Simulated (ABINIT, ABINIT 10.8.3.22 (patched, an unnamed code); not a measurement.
## LiCl (Fm-3m): bands and cutoff in G0W0 with ABINIT

What does each rung of G0W0 on LiCl (Fm-3m) cost, and what does it buy?

Program: ABINIT 10.8.3.22 (patched build). Level of theory: LDA and many-body steps on it, plane waves. Results are calculated unless marked as measured.

The database entry behind the starting cell differs from later determinations by our own check (0.1 to 0.3 % short, probably kX units), so it need not match the best structure at ambient conditions.

## (1) The structure

The structure is cubic, space group Fm-3m (No. 225). Conventional cell: a = 5.130 Å, b = 5.130 Å, c = 5.130 Å, α = 90.00°, β = 90.00°, γ = 90.00°. Li has 6 Cl at 2.56 Å nearest. Cl has 6 Li at 2.56 Å nearest. Farther neighbours and most contacts between anions are not listed.

As a file:

```cif
data_structure
_symmetry_space_group_name_H-M 'P 1'
_symmetry_Int_Tables_number 1
_cell_length_a 3.6271
_cell_length_b 3.6271
_cell_length_c 3.6271
_cell_angle_alpha 60.000
_cell_angle_beta 60.000
_cell_angle_gamma 60.000
_cell_volume 33.74
loop_
_atom_site_label
_atom_site_type_symbol
_atom_site_fract_x
_atom_site_fract_y
_atom_site_fract_z
_atom_site_occupancy
Li1 Li 0.00000 0.00000 0.00000 1
Cl2 Cl 0.50000 0.50000 0.50000 1
```

The cell and positions come from the Crystallography Open Database and are kept as given unless a step says otherwise.

## (2) Empty states on the mesh, 4×4×4 mesh, 176 bands

This step: ABINIT 10.8.3.22 (patched build); DFT, LDA, plane waves, norm-conserving pseudopotentials.

The sums over transitions need many empty states on a uniform mesh; this step solves for them.

Contents of run.abi:

```
acell 3*1.0 Angstrom
rprim 
  0.000000000000 2.564770000000 2.564770000000
  2.564770000000 0.000000000000 2.564770000000
  2.564770000000 2.564770000000 -0.000000000000
ntypat 2
znucl 3 17
natom 2
typat 1 2
xred 
  0.000000000000 0.000000000000 0.000000000000
  0.500000000000 0.500000000000 0.500000000000
pp_dirpath "pseudos"
pseudos "Li.upf, Cl.upf"
ecut 33
ngkpt 4 4 4
nshiftk 1
shiftk 0 0 0
kptopt 1
chksymbreak 0
iscf -2
irdden 1
istwfk *1
nband 176
nbdbuf 16
tolwfr 1e-09
nstep 60
prtvol 0
indata_prefix "in"
outdata_prefix "out"
tmpdata_prefix "tmp"
```

Started as:

```bash
$ abinit run.abi > log
```

Numbers of over 12 decimals in the logs are rounded to 6 here.

Output:

```text
.Version 10.8.3.22 of ABINIT. v10.8.2 released Aug 2026.

 Symmetries : space group Fm -3 m (#225); Bravais cF (face-center cubic)
[... echo of the input left out ...]
== DATASET  1 ==================================================================
-   mpi_nproc: 1, omp_nthreads: -1 (-1 if OMP is not activated)

--- !DatasetInfo
iteration_state: {dtset: 1, }
dimensions: {natom: 2, nkpt: 8, mband: 176, nsppol: 1, nspinor: 1, nspden: 1, mpw: 2085, }
cutoff_energies: {ecut:  33.0, pawecutdg:  -1.0, }
[...]
5.45267    5.45267    5.49479    5.59344    5.59344    5.59444    5.59444    5.59444
   5.59653    5.84477    5.84477    5.84477    5.94553    5.94554    6.21449    6.22124
 prteigrs : prtvol=0 or 1, do not print more k-points.

== END DATASET(S) ==============================================================
================================================================================

 -outvars: echo values of variables after computation  --------
            nband         176
             nkpt           8
          spgroup         225
 [... the other variables as echoed above ...]

 Calculation completed.
```

Elapsed: 55 s, on 1 MPI rank of Arm Neoverse V2, shared host; peak memory 0.1 GiB.

This step gave:

| Property | Result |
| --- | --- |
| gap | 5.989 eV |
| k of the valence top | 0, 0, 0 |
| k of the conduction bottom | 0, 0, 0 |
| least direct gap | 5.989 eV |
| k points computed | 8 |
| lowest point of the top converged band, above the valence top | 148.2925 eV |

On this mesh the gap is 5.989 eV.

The density comes from a self-consistent run that is not shown.

## (3) Screening, 4×4×4 mesh, 24 bands, screening to 76.2 eV

The RPA dielectric matrix is built and inverted for each q.

This step: RPA screening on LDA, plane waves, norm-conserving pseudopotentials.

Changes to run.abi since step 2:

```diff
@@ -20,10 +20,11 @@
 chksymbreak 0
-iscf -2
-irdden 1
 istwfk *1
-nband 176
-nbdbuf 16
-tolwfr 1e-09
-nstep 60
-prtvol 0
+occopt 1
+irdwfk 1
+optdriver 3
+nband 24
+ecuteps 2.8
+inclvkb 2
+awtr 1
+symchi 1
 indata_prefix "in"
```

Started as:

```bash
$ abinit run.abi > log
```

Output:

```text
.Version 10.8.3.22 of ABINIT. v10.8.2 released Aug 2026.

 Symmetries : space group Fm -3 m (#225); Bravais cF (face-center cubic)
[... echo of the input left out ...]
== DATASET  1 ==================================================================
-   mpi_nproc: 1, omp_nthreads: -1 (-1 if OMP is not activated)

--- !DatasetInfo
iteration_state: {dtset: 1, }
dimensions: {natom: 2, nkpt: 8, mband: 24, nsppol: 1, nspinor: 1, nspden: 1, mpw: 2085, }
cutoff_energies: {ecut:  33.0, pawecutdg:  -1.0, }
electrons: {nelect:   1.00000000E+01, charge:   0.00000000E+00, occopt:   1.00000000E+00, tsmear:   1.00000000E-02, }

 SCREENING: Calculation of the susceptibility and dielectric matrices

 Based on a program developped by R.W. Godby, V. Olevano, G. Onida, and L. Reining.
 Incorporated in ABINIT by V. Olevano, G.-M. Rignanese, and M. Torrent.
.Using double precision arithmetic ; gwpc =  8

[... cell and pseudopotentials left out ...]
--------------------------------------------------------------------------------

 ==== K-mesh for the wavefunctions ====
 Number of points in the irreducible wedge :     8
[... list of points left out ...]
 Together with 48 symmetry operations and time-reversal symmetry
 yields    64 points in the full Brillouin Zone.

 ==== Q-mesh for the screening function ====
 Number of points in the irreducible wedge :     8
[... list of points left out ...]
 Together with 48 symmetry operations and time-reversal symmetry
 yields    64 points in the full Brillouin Zone.

 setmesh: FFT mesh size selected  =    24x   24x   24
          total number of points  =        13824

 vcoul_init : cutoff-mode = AUXILIARY_FUNCTION
 q-points for optical limit:   1
     1)      0.000010    0.000020    0.000030

- screening: taking advantage of time-reversal symmetry
- Maximum band index for partially occupied states nbvw = 5
- Remaining bands to be divided among processors   nbcw = 19
- Number of bands treated by each node ~19

 Number of electrons calculated from density =   10.0000; Expected =   10.0000
 average of density, n =  0.043917
 r_s =    1.7583
 omega_plasma =   20.2148 [eV]

 calculating chi0 at frequencies [eV] :
  1    0.000000E+00    0.000000E+00
  2    0.000000E+00    2.021481E+01

--------------------------------------------------------------------------------
  q-point number  1        q = ( 0.000000, 0.000000, 0.000000) [r.l.u.]
--------------------------------------------------------------------------------
[... chi0 elements left out ...]
 For q-point:  0.000010 0.000020 0.000030
  dielectric constant =   2.9918
  dielectric constant without local fields =   3.5038

  Average fulfillment of the sum rule on Im[epsilon] for q-point    1 :     42.33  [%]
[... wings left out ...]
  q-point number  2        q = ( 0.250000, 0.000000, 0.000000) [r.l.u.]
--------------------------------------------------------------------------------
[... chi0 elements left out ...]
  Average fulfillment of the sum rule on Im[epsilon] for q-point    2 :     65.55  [%]

 [... 6 further q-points ...]
```

Run time: 3.5 s. Hardware: 1 MPI rank; peak memory 0.11 GiB.

Numbers from this step:

- ε∞ with local fields, on this mesh, along the program's q direction: 2.992
- the same without local fields: 3.504
- plasma frequency: 20.21 eV
- plane waves in the screening matrix: 59

Local fields lower ε∞ by 15 %. On a Γ-centred mesh this coarse the value itself is usually too large, while a short band sum pulls it down.

## (4) 24 bands, 76.2 eV

The self-energy is evaluated for the states that the input lists, and the levels follow from it, in one-shot runs by the linearised quasiparticle equation.

This step: G0W0 on LDA, plane waves, norm-conserving pseudopotentials.

Changes to run.abi since step 3:

```diff
@@ -23,8 +23,15 @@
 irdwfk 1
-optdriver 3
+optdriver 4
 nband 24
+gwcalctyp 0
+ecutsigx 33
+symsigma 1
+nkptgw 1
+kptgw 
+  0.0000000000 0.0000000000 0.0000000000
+bdgw 
+  3 9
 ecuteps 2.8
-inclvkb 2
-awtr 1
-symchi 1
+irdscr 1
+ppmodel 1
 indata_prefix "in"
```

Started as:

```bash
$ abinit run.abi > log
```

Output:

```text
.Version 10.8.3.22 of ABINIT. v10.8.2 released Aug 2026.

 Symmetries : space group Fm -3 m (#225); Bravais cF (face-center cubic)
[... echo of the input left out ...]
== DATASET  1 ==================================================================
-   mpi_nproc: 1, omp_nthreads: -1 (-1 if OMP is not activated)

--- !DatasetInfo
iteration_state: {dtset: 1, }
dimensions: {natom: 2, nkpt: 8, mband: 24, nsppol: 1, nspinor: 1, nspden: 1, mpw: 2085, }
cutoff_energies: {ecut:  33.0, pawecutdg:  -1.0, }
electrons: {nelect:   1.00000000E+01, charge:   0.00000000E+00, occopt:   1.00000000E+00, tsmear:   1.00000000E-02, }

 SIGMA: Calculation of the GW corrections

 Based on a program developped by R.W. Godby, V. Olevano, G. Onida, and L. Reining.
 Incorporated in ABINIT by V. Olevano, G.-M. Rignanese, and M. Torrent.
.Using double precision arithmetic ; gwpc =  8

[... cell and pseudopotentials left out ...]
--------------------------------------------------------------------------------

 ==== K-mesh for the wavefunctions ====
 Number of points in the irreducible wedge :     8
[... list of points left out ...]
 Together with 48 symmetry operations and time-reversal symmetry
 yields    64 points in the full Brillouin Zone.

 ==== Q-mesh for screening function ====
 Number of points in the irreducible wedge :     8
[... list of points left out ...]
 Together with 48 symmetry operations and time-reversal symmetry
 yields    64 points in the full Brillouin Zone.

 vcoul_init : cutoff-mode = AUXILIARY_FUNCTION
 q-points for optical limit:   1
     1)      0.000010    0.000020    0.000030
 setmesh: FFT mesh size selected  =    36x   36x   36
          total number of points  =        46656

 Number of electrons calculated from density =   10.0000; Expected =   10.0000
 average of density, n =  0.043917
 r_s =    1.7583
 omega_plasma =   20.2148 [eV]

 === KS Band Gaps ===
  >>>> For spin  1
   Minimum direct gap =   5.9890 [eV], located at k-point      :   0.0000  0.0000  0.0000
   Fundamental gap    =   5.9890 [eV], Top of valence bands at :   0.0000  0.0000  0.0000
                                       Bottom of conduction at :   0.0000  0.0000  0.0000
 SIGMA fundamental parameters:
 PLASMON POLE MODEL  1
 number of plane-waves for SigmaX                 2085
 number of plane-waves for SigmaC and W             59
 number of plane-waves for wavefunctions          2085
 number of bands                                    24
 number of independent spin polarizations            1
 number of spinorial components                      1
 number of k-points in IBZ                           8
 number of q-points in IBZ                           8
 number of symmetry operations                      48
 number of k-points in BZ                           64
 number of q-points in BZ                           64
 number of frequencies for dSigma/dE                 9
 frequency step for dSigma/dE [eV]                0.25
 number of omega for Sigma on real axis              0
 max omega for Sigma on real axis  [eV]           0.00
 zcut for avoiding poles [eV]                     0.10

 EPSILON^-1 parameters (SCR file):
 dimension of the eps^-1 matrix on file             59
 dimension of the eps^-1 matrix used                59
 number of plane-waves for wavefunctions          2085
 number of bands                                    24
 number of q-points in IBZ                           8
 number of frequencies                               2
 number of real frequencies                          1
 number of imag frequencies                          1

 matrix elements of self-energy operator (all in [eV])

 Perturbative Calculation

--- !SelfEnergy_ee
iteration_state: {dtset: 1, }
kpoint     : [   0.000,    0.000,    0.000, ]
spin       : 1
KS_gap     :    5.989
QP_gap     :    8.809
Delta_QP_KS:    2.820
data: !SigmaeeData |
     Band     E0 <VxcDFT>   SigX SigC(E0)      Z dSigC/dE  Sig(E)    E-E0       E
        3   0.082 -14.528 -18.906   2.704   0.808  -0.238 -15.880  -1.352  -1.270
        4   0.082 -14.528 -18.906   2.704   0.808  -0.238 -15.880  -1.352  -1.270
        5   0.082 -14.528 -18.906   2.704   0.808  -0.238 -15.880  -1.352  -1.270
        6   6.071  -9.728  -4.830  -3.166   0.847  -0.180  -8.260   1.468   7.539
        7  11.664  -9.876  -4.327  -3.135   0.844  -0.184  -7.837   2.038  13.703
        8  11.664  -9.876  -4.327  -3.135   0.844  -0.184  -7.837   2.038  13.703
        9  11.664  -9.876  -4.327  -3.135   0.844  -0.184  -7.837   2.038  13.703

== END DATASET(S) ==============================================================
================================================================================

 -outvars: echo values of variables after computation  --------
           etotal      0.0000000000E+00
            nband          24
             nkpt           8
          spgroup         225
 [... the other variables as echoed above ...]

 Calculation completed.
```

The job ended after 1.6 s (1 MPI rank; peak memory 0.12 GiB).

This step gave:

```
G0W0 gap on the points computed              : 8.809 eV
starting gap on the mesh                     : 5.989 eV
k of the valence top                         : 0, 0, 0
k of the conduction bottom                   : 0, 0, 0
Z at the valence top                         : 0.808
Z at the conduction bottom                   : 0.847
least direct G0W0 gap on the computed points : 8.809 eV
```

The gap on the mesh goes from 5.99 eV to 8.81 eV, a correction of +2.82 eV.

## (5) Screening, 4×4×4 mesh, 68 bands, screening to 141.5 eV

This step: RPA screening on LDA, plane waves, norm-conserving pseudopotentials.

Changes to run.abi since step 4:

```diff
@@ -23,15 +23,8 @@
 irdwfk 1
-optdriver 4
-nband 24
-gwcalctyp 0
-ecutsigx 33
-symsigma 1
-nkptgw 1
-kptgw 
-  0.0000000000 0.0000000000 0.0000000000
-bdgw 
-  3 9
-ecuteps 2.8
-irdscr 1
-ppmodel 1
+optdriver 3
+nband 68
+ecuteps 5.2
+inclvkb 2
+awtr 1
+symchi 1
 indata_prefix "in"
```

Started as:

```bash
$ abinit run.abi > log
```

Output:

```text
.Version 10.8.3.22 of ABINIT. v10.8.2 released Aug 2026.

 Symmetries : space group Fm -3 m (#225); Bravais cF (face-center cubic)
[... echo of the input left out ...]
== DATASET  1 ==================================================================
-   mpi_nproc: 1, omp_nthreads: -1 (-1 if OMP is not activated)

--- !DatasetInfo
iteration_state: {dtset: 1, }
dimensions: {natom: 2, nkpt: 8, mband: 68, nsppol: 1, nspinor: 1, nspden: 1, mpw: 2085, }
cutoff_energies: {ecut:  33.0, pawecutdg:  -1.0, }
electrons: {nelect:   1.00000000E+01, charge:   0.00000000E+00, occopt:   1.00000000E+00, tsmear:   1.00000000E-02, }

 SCREENING: Calculation of the susceptibility and dielectric matrices

 Based on a program developped by R.W. Godby, V. Olevano, G. Onida, and L. Reining.
 Incorporated in ABINIT by V. Olevano, G.-M. Rignanese, and M. Torrent.
.Using double precision arithmetic ; gwpc =  8

[... cell and pseudopotentials left out ...]
--------------------------------------------------------------------------------

 ==== K-mesh for the wavefunctions ====
 Number of points in the irreducible wedge :     8
[... list of points left out ...]
 Together with 48 symmetry operations and time-reversal symmetry
 yields    64 points in the full Brillouin Zone.

 ==== Q-mesh for the screening function ====
 Number of points in the irreducible wedge :     8
[... list of points left out ...]
 Together with 48 symmetry operations and time-reversal symmetry
 yields    64 points in the full Brillouin Zone.

 setmesh: FFT mesh size selected  =    25x   25x   25
          total number of points  =        15625

 vcoul_init : cutoff-mode = AUXILIARY_FUNCTION
 q-points for optical limit:   1
     1)      0.000010    0.000020    0.000030

- screening: taking advantage of time-reversal symmetry
- Maximum band index for partially occupied states nbvw = 5
- Remaining bands to be divided among processors   nbcw = 63
- Number of bands treated by each node ~63

 Number of electrons calculated from density =   10.0000; Expected =   10.0000
 average of density, n =  0.043917
 r_s =    1.7583
 omega_plasma =   20.2148 [eV]

 calculating chi0 at frequencies [eV] :
  1    0.000000E+00    0.000000E+00
  2    0.000000E+00    2.021481E+01

--------------------------------------------------------------------------------
  q-point number  1        q = ( 0.000000, 0.000000, 0.000000) [r.l.u.]
--------------------------------------------------------------------------------
[... chi0 elements left out ...]
 For q-point:  0.000010 0.000020 0.000030
  dielectric constant =   2.9963
  dielectric constant without local fields =   3.5112

  Average fulfillment of the sum rule on Im[epsilon] for q-point    1 :     72.29  [%]
[... wings left out ...]
  q-point number  2        q = ( 0.250000, 0.000000, 0.000000) [r.l.u.]
--------------------------------------------------------------------------------
[... chi0 elements left out ...]
  Average fulfillment of the sum rule on Im[epsilon] for q-point    2 :     81.12  [%]

 [... 6 further q-points ...]
```

Run time: 12 s. Hardware: 1 MPI rank; peak memory 0.21 GiB.

Numbers from this step:

| Quantity | Value |
| --- | --- |
| ε∞ with local fields, on this mesh, along the program's q direction | 2.996 |
| the same without local fields | 3.511 |
| plasma frequency | 20.21 eV |
| plane waves in the screening matrix | 137 |

(Continued in part 2 of 2.)

[Paths, hosts, dates, memory and timing lines, banners, echoed tables and standing remarks are left out of the program output.]

[Logs are printed without paths, hosts, clocks, repeated set-up lines and the standing remarks that a program may print on its own settings, such as how far it seeks lower states.]

[Runs of the session that timed out or met a known fault of the program may be left out.]

[Hosts, paths, dates, database ids (printed as entryN), source tags and the programs' standing remarks are cut or masked in the printed files.]

[G0W0 gaps are taken among the corrected bands and points alone; a level outside them can change the order at an edge.]

[Where the unnamed code stands beside ABINIT at settings called matched, ABINIT's density can come from a denser mesh and the files from another edition; pairs whose starting gaps differed by over 0.03 eV were left out, so agreement reads better than it is.]
